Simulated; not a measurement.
# V_O (site 2) (0) in a 72-atom cell of AlPO4 (P3_121), part 2 of 2

Wanted: the geometry of V_O (site 2) at charge 0 in AlPO4 (P3_121), and the states that it brings. We take a cell of 72 host atoms with 1 O taken out.

Plane-wave PAW DFT, PBEsol; relaxation and single points of a defect supercell.

So far: Set-up; Geometry, PBEsol.

### 3. Single point

Level of this step: plane-wave PAW DFT, PBEsol; single point of a neutral defect supercell on the structure relaxed with PBEsol.

Defect states can disperse in a cell of this size, so the energy is taken again at a 2×2×2 shifted mesh, on the relaxed structure. This run also reports how far each state near the gap is spread.

The sampling is now a 2×2×2 shifted mesh.

q0.point/input.yaml

```yaml
crystal:
  checkpoint: "../q0.relax.run"
  host: checkpoint
basis:
  ecutwfc: 420
  xc_grid: 2
hamiltonian:
  xc: pbesol
kpoints:
  mp_grid: { grid: [2, 2, 2], shift: [0.5, 0.5, 0.5] }
scf:
  occupations: { method: fermi_dirac, width: 0.01 }
  max_iter: 60
output:
  forces: true
  eigenvalues: true
  charged_corrections:
    epsilon: [2.41, 2.41, 2.45]
    static_epsilon: 4.71
    defect_position: [0.707682, 0.645532, 0.397514]
  eigenstates: { localisation: true }
  populations: true
  band_densities: [{ bands: [v1, v1] }, { bands: [c1, c1] }]
  write_density: true
  write_potential: true
  volumetric_format: npy
checkpoint:
  read: "../q0.relax.run"
  write: "../q0.point.run"
  compress: false
  write_wavefunctions: false
  write_every: 100000
```

Command:

```sh
$ dft run input.yaml --threads 4 --pin off --max-ram 7536MiB --backend cpu --events-out ev --progress --plain --runs-dir out
```

Numbers of over 12 decimals in the logs are rounded to 6 here.

Output:

```text
[...]
crystal.checkpoint: the structure is that of <dir>, a `relax` run, at its step 8: its result, under pbesol at a charge of 0 e; 71 atoms read, 0 with a starting moment; crystal.structure_sha256 for this input is
[...]
Crystal: 71 atoms, lattice volume = 946.487 Å³
Basis set: ecut = 420 eV, 18493 PW (Γ), exchange–correlation on 144×144×150 points (8 copies of the dense FFT grid, shifted against one another)
Bands: 260, of which v1, the nominal top of the filled ones, is band 189 counted from 1 (188 counted from 0)
Symmetry: 1 space group operations
[...]
k-points: 4 of 8 (time reversal used)
[...]
Stability of the state it starts from, as read at its close in the unpolarized treatment: not read negative (Ritz values of 1 − χ₀K, real part plus size of imaginary part, from 1.0 to 1.2, by its mixing steps under no symmetry)
[...]
iter 1 solved again at ethr=6.18e-8 eV; its pass at ethr=3.10e-3 eV (dr2=2.33e-4 eV) is discarded
[...]
SCF iter   5: F=-41602.715583 eV  HF=-41602.715583 eV  |F-HF|=1.08e-8  |Δ(HF+E_count)|=   7.71e-8  Δρ=1.99e-6  dr2=3.11e-8  ethr=2.65e-11  ⟨swp⟩=14.5  Hψ=7110  notcnv=0
SCF 1 converged in 5 iterations: F = -41602.715583 eV  dr2 = 3.11e-8
[...]
SCF converged after 5 iterations
Free energy (F): -41602.715583 eV
[...]
Internal energy: -41602.715583 eV  (E = F + TS)
E sigma→0 (E₀):  -41602.715583 eV
Fermi energy:    5.223773 eV
[...]
--- Forces (eV/Å), atoms counted from 1 ---
  atom   1  Al    -0.00143557    -0.00071335    -0.00283451
  atom   2  Al    -0.00461470    -0.00124849     0.00158326
  [... 34 atoms left out ...]
  atom  37  Al    -0.00009914    -0.00050500    -0.00354517
  [... 6 atoms left out ...]
  atom  44  O      0.00111521    -0.00084071    -0.00112845
  [... 7 atoms left out ...]
  atom  52  O     -0.00778740     0.00424935     0.00502960
  [... 2 atoms left out ...]
  atom  55  Al    -0.00270908    -0.00514564    -0.00136925
  [... 4 atoms left out ...]
  atom  60  P     -0.00004063     0.00608046    -0.00335336
  atom  61  O      0.00079136    -0.00445991    -0.00693850
  atom  62  O      0.00150138    -0.00198177     0.00410083
  [... 1 atom left out ...]
  atom  64  O      0.00190084    -0.00396746     0.00032938
  atom  65  O      0.00689929    -0.00210931     0.00662627
  [... 5 atoms left out ...]
  atom  71  O      0.00074545     0.00175462    -0.00200779
  max |Σ_I F_I| component: 1.14e-4 eV/Å
--- Band table (eV) ---
[...]
[... further k-points left out ...]
--- Löwdin populations: 71 sites ---
  site symbol       q [e]
     0     Al      1.6067
     1     Al      1.6059
  [... 34 atoms left out ...]
    36     Al      1.6199
  [... 6 atoms left out ...]
    43      O      6.7876
  [... 7 atoms left out ...]
    51      O      6.7869
  [... 2 atoms left out ...]
    54     Al      1.8874
  [... 4 atoms left out ...]
    59      P      3.3274
    60      O      6.7884
    61      O      6.7813
  [... 1 atom left out ...]
    63      O      6.7804
    64      O      6.7837
  [... 5 atoms left out ...]
    70      O      6.7783
  spilling = 0.014624 (of n_electrons = 378.000000)
--- Band densities, each state counted as filled ---
  window                                       electrons  max residual (eV)  cut levels
  bands: [v1, v1]                               2.000000             1.9e-9           0
  bands: [c1, c1]                               2.000000             1.5e-4           0
```

Wall time 51 s (4 threads of Intel Xeon Platinum 8259CL at 2.50GHz (Skylake/Cascade Lake), shared host); peak memory 4.4 GiB; 3.2 min of CPU time.

Under PBEsol at a 2×2×2 shifted mesh the largest force component on this structure is 0.01 eV/Å.

From eigenstates.tsv, first k-point; energies on the run's zero. The participation number counts the atoms that a state is spread over, of 71; bands count from 0.

```csv
spin,band,energy (eV),occupation,participation,largest share on,share
both,183,1.808,2.00,36.4,O54,0.05
both,184,1.854,2.00,32.0,O52,0.07
both,185,1.877,2.00,33.5,O34,0.06
both,186,1.912,2.00,29.7,O53,0.08
both,187,1.945,2.00,21.2,O69,0.11
both,188,2.436,2.00,7.1,P60,0.25
both,189,8.273,0.00,45.9,Al55,0.07
both,190,8.629,0.00,13.2,P60,0.20
both,191,8.721,0.00,16.7,P60,0.17
both,192,8.998,0.00,26.1,Al55,0.14
both,193,9.282,0.00,47.0,P60,0.06
```

Under PBEsol at the first k-point of a 2×2×2 shifted mesh, the highest filled state is spread over 7 of 71 atoms, and the lowest empty one, 5.84 eV above it, is spread over 46 of 71 atoms.

Löwdin populations of the atoms near the centre, and their excess over far atoms of the same element, which can also hold differences between inequivalent host sites (the log counts sites from 0):

```csv
atom,distance from the centre (Å),electrons,excess
P60,1.15,3.327,0.554
Al55,1.56,1.887,0.282
O62,2.00,6.781,-0.007
O71,2.27,6.778,-0.010
O64,2.44,6.780,-0.008
O65,2.65,6.784,-0.005
O52,2.71,6.787,-0.001
O44,2.88,6.788,-0.001
```

Smooth density of the highest filled band in the bc plane at fractional x = 0.708, through the centre, with atoms of Al and P and O within 0.45 Å of it.

Ten steps, logarithmic in the rise over the least value, from '0' (0.00 Å⁻³) to '9' (0.34 Å⁻³), each cell a mean:
```
0000000000000000000000000000
0000000000000000000000000000
0000000000000000000000000000
0000000000000000000000000000
0000000000000000000000000000
0000000000000000000000000000
0000000000000000000011000000
0000000000000000000122210000
0000000000000000000244321000
0000000000000000000133321000
0000000000000001221321111100
0000000000120024565221012210
0022000001342146899731113321
0245321000231257899852543431
0133541000000147888742552121
0001210000000124676520331000
0000000000000112443210010000
0000000000000000111000000000
0000000000000000000000000000
0000000000000000000000000000
0000000000000000000000000000
0000000000000000000000000000
0000000000000000000000000000
0000000000000000000000000000
```
Columns run along b (10.0 Å), rows up along c (11.0 Å). Atoms in or near the plane, at fractional coordinates: Al at (0.99, 0.33), P at (0.00, 0.83), O at (0.12, 0.89), O at (0.13, 0.41), Al at (0.51, 0.35), P at (0.50, 0.83), P at (0.72, 0.48), O at (0.62, 0.89).

Smooth density of the lowest empty band in the bc plane at fractional x = 0.708, through the centre, with atoms of Al and P and O within 0.45 Å of it.

Ten steps, logarithmic in the rise over the least value, from '_' (0.02 × 1e-2 Å⁻³) to '@' (2.89 × 1e-2 Å⁻³), each cell a mean:
```
--::::::--==++++++--__..__::--::..::::--==++==::....__::
--..**%%**::==++==....::..----..++##**::--====..::--::--
==--%%@@%%==::====::__..--++==::##@@%%==::==--..__..--++
======**++..::====------==------==++==..::--------====--
++**==::..::--======--====--++++--....::----==----------
++++++==------======--------++++==--------====----::::--
--======----------------::::----------------==----::::::
----------......::----------------::::::::::------------
--------::..--::__::--====--------::..::::::::----------
======--::::++==__::--==========--::..--==--..::----====
==========--::::..::::----======++++++--::::..::::----==
==------========--::....--==++****##%%**----::....::--==
==::..==----++++--==++----++****##%%%%##++==....----====
==..**%%##----==::--++--==**####****####**--..++**====++
==..++####--..::::__..--++****####**++++++::..==++======
--::..::::__::--------======++##%%##**++==--::..::::::--
--====--::------========----++##%%%%##**++====----------
==++++====----======--------++**####**++++==============
==========----::------------==++++++++++================
==========::..____..----------========--::....--========
==========::::==--__::==============--::....__..--======
==++++++++==----::__::--==============--......::--======
==++++******==--::::------======++++++==--::--==========
====++******++======::::::----====++++++========--::::--
```
Columns run along b (10.0 Å), rows up along c (11.0 Å). Atoms in or near the plane, at fractional coordinates: Al at (0.99, 0.33), P at (0.00, 0.83), O at (0.12, 0.89), O at (0.13, 0.41), Al at (0.51, 0.35), P at (0.50, 0.83), P at (0.72, 0.48), O at (0.62, 0.89).

Electrostatic potential energy in the bc plane at fractional x = 0.708, through the centre, with atoms of Al and P and O within 0.45 Å of it. With pseudopotentials it is smooth inside the atoms' cores, unlike the true potential.

Values in eV, 13 rows by 16 columns, each cell a mean:
```
  5  -3 -12 -10  -8   2   2   4   5  -3 -12 -10  -8   1   0   4
-28 -32 -33   1   6   6  -5 -32 -29 -31 -34   0   6   6  -6 -31
-33  -3   5   9   9   7  -5 -35 -32  -3   4   9   9   7  -7 -36
  4   7   9   9   9   8   6   3   4   7   9   9   9   8   6   3
  9   9   8  -1   2   8   8   9   9   9   9   6   8   8   8   9
  9   8   2 -20 -13   5   8   9   9   7   0 -13   1   8   9   9
  8   4  -9 -36 -27  -1   3   7   6   3 -24 -42 -14   4   8   8
 -2 -25 -38  -7   1   2  -2  -7  -8  -1  -4 -14  -3 -11  -2  -4
-10  -7  -3   8   9   8  -1 -10  -8  -7   5   7   8   5  -8  -7
 -6   4   9   9   9   8   5  -1  -3   3   7   9   9   7   0  -7
  8   9   9   7   5   8   8   8   9   9   9   8   8   8   8   7
  9   8   6  -2 -11   6   9   9   9   8   6   0  -1   6   8   9
  9   7  -2 -12 -10   2   8   9   9   7  -2 -12 -11   1   8   9
```
Columns run along b (10.0 Å; values clipped at the 3rd and 97th percentile), rows up along c (11.0 Å). Atoms in or near the plane, at fractional coordinates: Al at (0.99, 0.33), P at (0.00, 0.83), O at (0.12, 0.89), O at (0.13, 0.41), Al at (0.51, 0.35), P at (0.50, 0.83), P at (0.72, 0.48), O at (0.62, 0.89).

From the caveats of place-levels on the PBEsol run of this state at a 2×2×2 shifted mesh, each cut to its opening words:

- charge 0: its displacements don't fall off away from the defect: farther atoms stand 0.043 Å off the host's places

### 4. Summary of results

* charge: 0
* total moment: none, the run has no spin polarisation
* energy gained in the first finished relaxation of this state as set up: 3.70 eV, from the randomly displaced start
* largest displacement from the ideal sites: 0.57 Å
* atoms nearest to the centre: P 1.15, Al 1.56, O 2.00, O 2.27, O 2.44, O 2.65, O 2.71 Å
* highest filled state at the first k-point: spread over 7 of 71 atoms
* lowest empty state at the first k-point: 5.84 eV above it, spread over 46 of 71 atoms

What this shows: At charge 0 the cell relaxes by 3.70 eV from its start (a figure that depends in part on that start) in its first finished relaxation; after the last one (PBEsol) atoms stand up to 0.57 Å from the ideal sites; at the first k-point the highest filled state is spread over 7 of 71 atoms and the lowest empty one lies 5.84 eV above it. place-levels (PBEsol) holds charge 0 at 0 μB, and puts (+1/0) at 0.46 eV (no change of the lowest state) and (0/−1) at 6.10 eV above the valence top, with a gap of 5.66 eV. The energy fell by 3.700 eV from the randomly displaced start; against the sites as typed, O62 ends farthest off, by 0.57 Å, once the mean shift is taken out. Limits: PBEsol makes the gap too small and tends to spread out bound carriers.

[Logs are printed without paths, hosts, clocks, repeated set-up lines and the standing remarks that a program may print on its own settings, such as how far it seeks lower states.]

[Hosts, paths, dates, database ids (printed as entryN), source tags and the programs' standing remarks are cut or masked in the printed files.]

[A defect's name tells the site on which it was built; relaxed atoms can leave that site.]

[For some hosts the program warned that the k-mesh of the response run may be too coarse for force constants and the static dielectric constant; such warnings are not shown here.]
